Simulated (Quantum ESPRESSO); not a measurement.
Entries from a set of simulations; values are calculated unless marked as measured.

```cif
data_gese2
_symmetry_space_group_name_H-M 'I-42d'
_symmetry_Int_Tables_number 122
_cell_length_a 5.9366
_cell_length_b 5.9366
_cell_length_c 9.5713
_cell_angle_alpha 90.000
_cell_angle_beta 90.000
_cell_angle_gamma 90.000
_cell_volume 337.33
loop_
_atom_site_label
_atom_site_type_symbol
_atom_site_symmetry_multiplicity
_atom_site_Wyckoff_symbol
_atom_site_fract_x
_atom_site_fract_y
_atom_site_fract_z
_atom_site_occupancy
Se1 Se 8 d 0.75000 0.73796 0.37500 1
Ge1 Ge 4 a 0.00000 0.00000 0.00000 1
_calc_subject 'GeSe2 (I-42d): the Ge K absorption edge'
_calc_method 'X-ray absorption near-edge structure, plane-wave PAW LDA, one-electron final states by a Lanczos continued fraction (and 2 further levels or steps)'
_calc_program 'Quantum ESPRESSO 7.5'
_calc_settings_of_one_run 'absorber element Ge, edge K, core hole FCH, operator dipole, 4×4×4 k-mesh, broadening Lorentzian half width 0.4 eV, core width tabulated 1.96 eV, cutoff 40 Ry, hole distance 5.937 Å'
_calc_notes 'The holes are only 5.9 Å apart, so the shape is probably not converged with cell size; no larger cell was run here. The structure is a computed Materials Project entry and may be a hypothetical form.'
_calc_absorber_and_edge 'Ge K, atom 5 of the ground-state input (counted from 1)'
_calc_surroundings '4 Se at 2.37 Å (distorted tetrahedral, site symmetry -4)'
_calc_highest_intensity_below_24_ev '2.7 eV above the zero, height 2.48'
```

Wall times in the study that this comes from, which may hold more runs than are used here (LDA, GeSe2, 6 atoms), on shared hosts:

| program | run | k-mesh | cutoff | core hole | hardware | wall time |
| --- | --- | --- | --- | --- | --- | --- |
| Quantum ESPRESSO's pw.x | SCF | 6×6×6 | 40 Ry | – | 4 MPI ranks of Arm Neoverse V1 | 20 s |
| Quantum ESPRESSO's xspectra.x | absorption spectrum | 4×4×4 | 40 Ry | – | 4 MPI ranks of Arm Neoverse V1 | 62 s |
| Quantum ESPRESSO's pw.x | SCF | 4×4×4 | 40 Ry | – | 4 MPI ranks of Arm Neoverse V1 | 8.3 s |
| Quantum ESPRESSO's ld1.x | pseudopotential | – | – | FCH | 1 thread of Arm Neoverse V1 | 0.73 s |
| Quantum ESPRESSO's pw.x | SCF | 4×4×4 | 40 Ry | FCH | 4 MPI ranks of Arm Neoverse V1 | 8.2 s |
| Quantum ESPRESSO's xspectra.x | absorption spectrum | 4×4×4 | 40 Ry | FCH | 4 MPI ranks of Arm Neoverse V1 | 52 s |

Each time is that of one step. Some steps read the files of earlier runs, which need not all be listed here.

[Logs are printed without paths, hosts, clocks, repeated set-up lines and the standing remarks that a program may print on its own settings, such as how far it seeks lower states.]

[Hosts, paths, dates, database ids (printed as entryN), source tags and the programs' standing remarks are cut or masked in the printed files.]

[Lists of maxima count a maximum above −3 eV only where it reaches 4 % of the highest in the window and stands out from its surroundings by 2 % of it (1.5 % where it reaches 55 %); shoulders and weaker maxima are passed over, and of the rest the first, up to two pre-edge ones and the few strongest are named.]
